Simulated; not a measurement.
**Preparing BaF2 (Fm-3m) as a host crystal**

Before any defect goes in: BaF2 (Fm-3m) at rest, and how it screens a charge.

Program: an electronic-structure code. Level of theory: plane-wave PAW DFT, PBE; relaxation of the host's cell and atoms, in the first sound run; inputs show where later runs differ. Results are calculated unless marked as measured.

This is a report of a sequence of runs, with most program output left out.

### Step 1. The starting structure

The structure is cubic, space group Fm-3m (No. 225). Conventional cell: a = 6.226 Å, b = 6.226 Å, c = 6.226 Å, α = 90.00°, β = 90.00°, γ = 90.00°. Ba has 8 F at 2.70 Å nearest. Nearest to F lie 4 Ba at 2.70 Å. Farther neighbours and most contacts between anions are not listed.

### Step 2. Host cell relaxation

Lattice and positions are set free, within the symmetry that the program keeps.

Contents of cell/input.yaml:

```yaml
crystal:
  lattice:
    - [0.0, 3.1128654, 3.1128654]
    - [3.1128654, 0.0, 3.1128654]
    - [3.1128654, 3.1128654, 0.0]
  atoms:
    - { symbol: Ba, position: [0.0, 0.0, 0.0] }
    - { symbol: F, position: [0.25, 0.25, 0.25] }
    - { symbol: F, position: [0.75, 0.75, 0.75] }
basis:
  ecutwfc: 420
  xc_grid: 2
hamiltonian:
  xc: pbe
kpoints:
  mp_grid: { grid: [8, 8, 8] }
scf:
  occupations: { method: fixed }
  max_iter: 100
relax:
  f_tol: 0.005
  max_steps: 60
  cell: {}
output:
  forces: true
  stress: true
checkpoint:
  write: "../cell.run"
  compress: false
  write_wavefunctions: false
  write_every: 100000
```

Launch:

```console
dft run input.yaml --threads 12 --pin off --max-ram 56524MiB --backend cuda --events-out ev --progress --plain --runs-dir out
```

Run time: 2.5 s. Hardware: 1 × NVIDIA GB200 with 12 threads of Arm Neoverse V2, shared host; peak memory 1.1 GiB; 3.1 s of CPU time.

The steps of the relaxation:

```csv
step,energy less that of the first step (eV),largest force component (eV/Å),pressure (GPa),volume (Å³)
1,0.0000,0.0000,0.55,60.33
2,0.0035,0.0000,-0.66,61.56
3,0.0004,0.0000,-0.01,60.88
4*,-0.0010,0.0000,0.04,60.88
```

Relaxation steps marked * repeat the geometry before them on a plane-wave basis chosen anew for their cell, so energy and pressure can jump there. Relaxation step 2 was tried and not accepted.

```csv
"conventional cell, symmetrised",before,after,change
a (Å),6.226,6.245,+0.3 %
b (Å),6.226,6.245,+0.3 %
c (Å),6.226,6.245,+0.3 %
volume (Å³/atom),20.11,20.29,+0.9 %
```

The relaxed structure:

```xyz
3
Lattice="0.0000 3.1224 3.1224 3.1224 0.0000 3.1224 3.1224 3.1224 0.0000" Properties=species:S:1:pos:R:3 pbc="T T T"
Ba    0.0000    0.0000    0.0000
F     1.5612    1.5612    1.5612
F     4.6836    4.6836    4.6836
```

This step gave:

```
pressure : 0.04406 GPa
```

The relaxation ends with a pressure of 0.04 GPa.

### Step 3. Dielectric tensors of the host

The response to a uniform electric field gives the electronic dielectric tensor.

This step: plane-wave PAW DFPT, PBEsol; dielectric tensors, Born charges and zone-centre modes of the host.

Contents of eps/input.yaml:

```yaml
crystal:
  lattice:
    - [0.0, 3.1223719496, 3.1223719496]
    - [3.1223719496, 0.0, 3.1223719496]
    - [3.1223719496, 3.1223719496, 0.0]
  atoms:
    - { symbol: Ba, position: [0.0, 0.0, 0.0] }
    - { symbol: F, position: [0.25, 0.25, 0.25] }
    - { symbol: F, position: [0.75, 0.75, 0.75] }
basis:
  ecutwfc: 420
hamiltonian:
  xc: pbesol
kpoints:
  mp_grid: { grid: [7, 7, 7] }
scf:
  occupations: { method: fixed }
  max_iter: 100
phonons:
  method: dfpt
  dielectric: true
  rigid_motions: translations
```

Run time: 3.4 s. Hardware: 1 × NVIDIA GB200 with 12 threads; peak memory 1.5 GiB.

Electronic dielectric tensor:

```
2.37 0.00 0.00
0.00 2.37 0.00
0.00 0.00 2.37
```

Static dielectric tensor:

```
10.09  0.00  0.00
 0.00 10.09  0.00
 0.00  0.00 10.09
```

The electronic dielectric tensor is isotropic, 2.37. The static dielectric tensor is isotropic, 10.09.

### Step 4. Primitive cell on a dense mesh

A dense mesh gives the host's converged energy, against which the supercell's sampling is tested.

This step: plane-wave PAW DFT, PBE; single point of the host's primitive cell on a dense mesh.

Contents of dense/input.yaml:

```yaml
crystal:
  lattice:
    - [0.0, 3.1223719496, 3.1223719496]
    - [3.1223719496, 0.0, 3.1223719496]
    - [3.1223719496, 3.1223719496, 0.0]
  atoms:
    - { symbol: Ba, position: [0.0, 0.0, 0.0] }
    - { symbol: F, position: [0.25, 0.25, 0.25] }
    - { symbol: F, position: [0.75, 0.75, 0.75] }
basis:
  ecutwfc: 420
  xc_grid: 2
hamiltonian:
  xc: pbe
kpoints:
  mp_grid: { grid: [8, 8, 8] }
scf:
  occupations: { method: fermi_dirac, width: 0.01 }
  max_iter: 80
```

Wall time 2.1 s (1 × NVIDIA GB200 with 12 threads); peak memory 1 GiB.

### Step 5. Self-consistent run

This step: plane-wave PAW DFT, PBE; single point of the defect-free supercell, a test of its k-points.

System of this step: BaF2 (Fm-3m). The cell holds 192 atoms: 64 Ba and 128 F. Its edges and angles: a = 17.663 Å, b = 17.663 Å, c = 17.663 Å, α = 60.0°, β = 60.0°, γ = 60.0°.

Contents of pristine.sampling/input.yaml:

```yaml
crystal:
  lattice:
    - [0.0, 12.4894877984, 12.4894877984]
    - [12.4894877984, 0.0, 12.4894877984]
    - [12.4894877984, 12.4894877984, 0.0]
  atoms:
    - { symbol: Ba, position: [0.0, 0.0, 0.0] }
    - { symbol: F, position: [0.0625, 0.0625, 0.0625] }
    - { symbol: F, position: [0.1875, 0.1875, 0.1875] }
    - { symbol: Ba, position: [0.0, 0.0, 0.25] }
    - { symbol: F, position: [0.0625, 0.0625, 0.3125] }
    - { symbol: F, position: [0.1875, 0.1875, 0.4375] }
    - { symbol: Ba, position: [0.0, 0.0, 0.5] }
    - { symbol: F, position: [0.0625, 0.0625, 0.5625] }
    - { symbol: F, position: [0.1875, 0.1875, 0.6875] }
    - { symbol: Ba, position: [0.0, 0.0, 0.75] }
    - { symbol: F, position: [0.0625, 0.0625, 0.8125] }
    - { symbol: F, position: [0.1875, 0.1875, 0.9375] }
    - { symbol: Ba, position: [0.0, 0.25, 0.0] }
    - { symbol: F, position: [0.0625, 0.3125, 0.0625] }
    - { symbol: F, position: [0.1875, 0.4375, 0.1875] }
    - { symbol: Ba, position: [0.0, 0.25, 0.25] }
    - { symbol: F, position: [0.0625, 0.3125, 0.3125] }
    - { symbol: F, position: [0.1875, 0.4375, 0.4375] }
    - { symbol: Ba, position: [0.0, 0.25, 0.5] }
    - { symbol: F, position: [0.0625, 0.3125, 0.5625] }
    - { symbol: F, position: [0.1875, 0.4375, 0.6875] }
    - { symbol: Ba, position: [0.0, 0.25, 0.75] }
    - { symbol: F, position: [0.0625, 0.3125, 0.8125] }
    - { symbol: F, position: [0.1875, 0.4375, 0.9375] }
    - { symbol: Ba, position: [0.0, 0.5, 0.0] }
    - { symbol: F, position: [0.0625, 0.5625, 0.0625] }
    - { symbol: F, position: [0.1875, 0.6875, 0.1875] }
    - { symbol: Ba, position: [0.0, 0.5, 0.25] }
    - { symbol: F, position: [0.0625, 0.5625, 0.3125] }
    - { symbol: F, position: [0.1875, 0.6875, 0.4375] }
[... 156 atom lines left out ...]
    - { symbol: Ba, position: [0.75, 0.75, 0.5] }
    - { symbol: F, position: [0.8125, 0.8125, 0.5625] }
    - { symbol: F, position: [0.9375, 0.9375, 0.6875] }
    - { symbol: Ba, position: [0.75, 0.75, 0.75] }
    - { symbol: F, position: [0.8125, 0.8125, 0.8125] }
    - { symbol: F, position: [0.9375, 0.9375, 0.9375] }
basis:
  ecutwfc: 420
  xc_grid: 2
hamiltonian:
  xc: pbe
kpoints:
  mp_grid: { grid: [1, 1, 1] }
scf:
  occupations: { method: fermi_dirac, width: 0.01 }
  max_iter: 80
```

Run time: 2.2 s. Hardware: 1 × NVIDIA GB200 with 12 threads; peak memory 1.6 GiB; 4.7 s of CPU time.

This step gave:

| Quantity | Value |
| --- | --- |
| energy over dense mesh | -1.23e-4 eV/atom |

### Step 6. Defect free supercell relaxed from its symmetric sites

This cell, the one that will hold the defects, is built from the relaxed host. Symmetry fixes every atom, so this run gives the energy of the symmetric cell at the supercell's k-points, the reference for the test of stability.

This step: plane-wave PAW DFT, PBE; relaxation of the defect-free supercell from its symmetric sites.

pristine.symmetric/input.yaml, as its differences from pristine.sampling/input.yaml of step 5:

```diff
@@ -53 +53,12 @@
   max_iter: 80
+output:
+  forces: true
+relax:
+  f_tol: 0.01
+  max_steps: 60
+  escape_saddle: false
+checkpoint:
+  write: "../pristine.symmetric.run"
+  compress: false
+  write_wavefunctions: false
+  write_every: 100000
```

Elapsed: 3.9 s, on 1 × NVIDIA GB200 with 12 threads; peak memory 1.8 GiB.

The forces vanish from the start, and no atom moves.

### Step 7. Defect free supercell relaxed from displaced atoms

This step: plane-wave PAW DFT, PBE; relaxation of the defect-free supercell from random displacements, a test of the host's stability.

pristine.rattled/input.yaml, as its differences from pristine.symmetric/input.yaml of step 6:

```diff
@@ -57,6 +57,6 @@
   f_tol: 0.01
-  max_steps: 60
-  escape_saddle: false
+  max_steps: 120
+  random_displacement: { amplitude: 0.08, seed: 57 }
 checkpoint:
-  write: "../pristine.symmetric.run"
+  write: "../pristine.rattled.run"
   compress: false
```

It took 7.7 s on 1 × NVIDIA GB200 with 12 threads; peak memory 1.8 GiB.

Step by step:

```csv
step,energy less that of the first step (eV),largest force component (eV/Å)
1,0.0000,0.9323
2,-0.5617,1.1379
3,-2.4999,0.0251
4,-2.4999,0.0249
5,-2.5027,0.0013
```

The relaxation ends 13 meV an atom lower than the displaced start, with a largest force component of 0.0013 eV/Å.

### Step 8. Summary of results

```
primitive cell vectors, lengths                                      : 4.416, 4.416, 4.416 Å
electronic dielectric constant                                       : 2.37
static dielectric constant                                           : 10.09
gap on the k-mesh of the response run (PBEsol)                       : 6.63 eV
supercell relaxed in its symmetry less the displaced and relaxed one : 0.000 eV
energy an atom at the zone centre alone less that on the dense mesh  : 0.000 eV
```

In words: Step 7: The energy fell by 2.503 eV from the randomly displaced start; the atoms end within 0.005 Å of the sites as typed, once the mean shift is taken out. The displaced cell ends within 0.01 eV of the symmetric one relaxed in its symmetry, so no lower structure shows in this supercell. The k-mesh can miss the band edges, so this gap is an upper bound at this level. All at zero temperature.

[Logs are printed without paths, hosts, clocks, repeated set-up lines and the standing remarks that a program may print on its own settings, such as how far it seeks lower states.]

[Hosts, paths, dates, database ids (printed as entryN), source tags and the programs' standing remarks are cut or masked in the printed files.]

[Runs of the host that timed out are not shown.]

[For some hosts the program warned that the k-mesh of the response run may be too coarse for force constants and the static dielectric constant; such warnings are not always shown.]
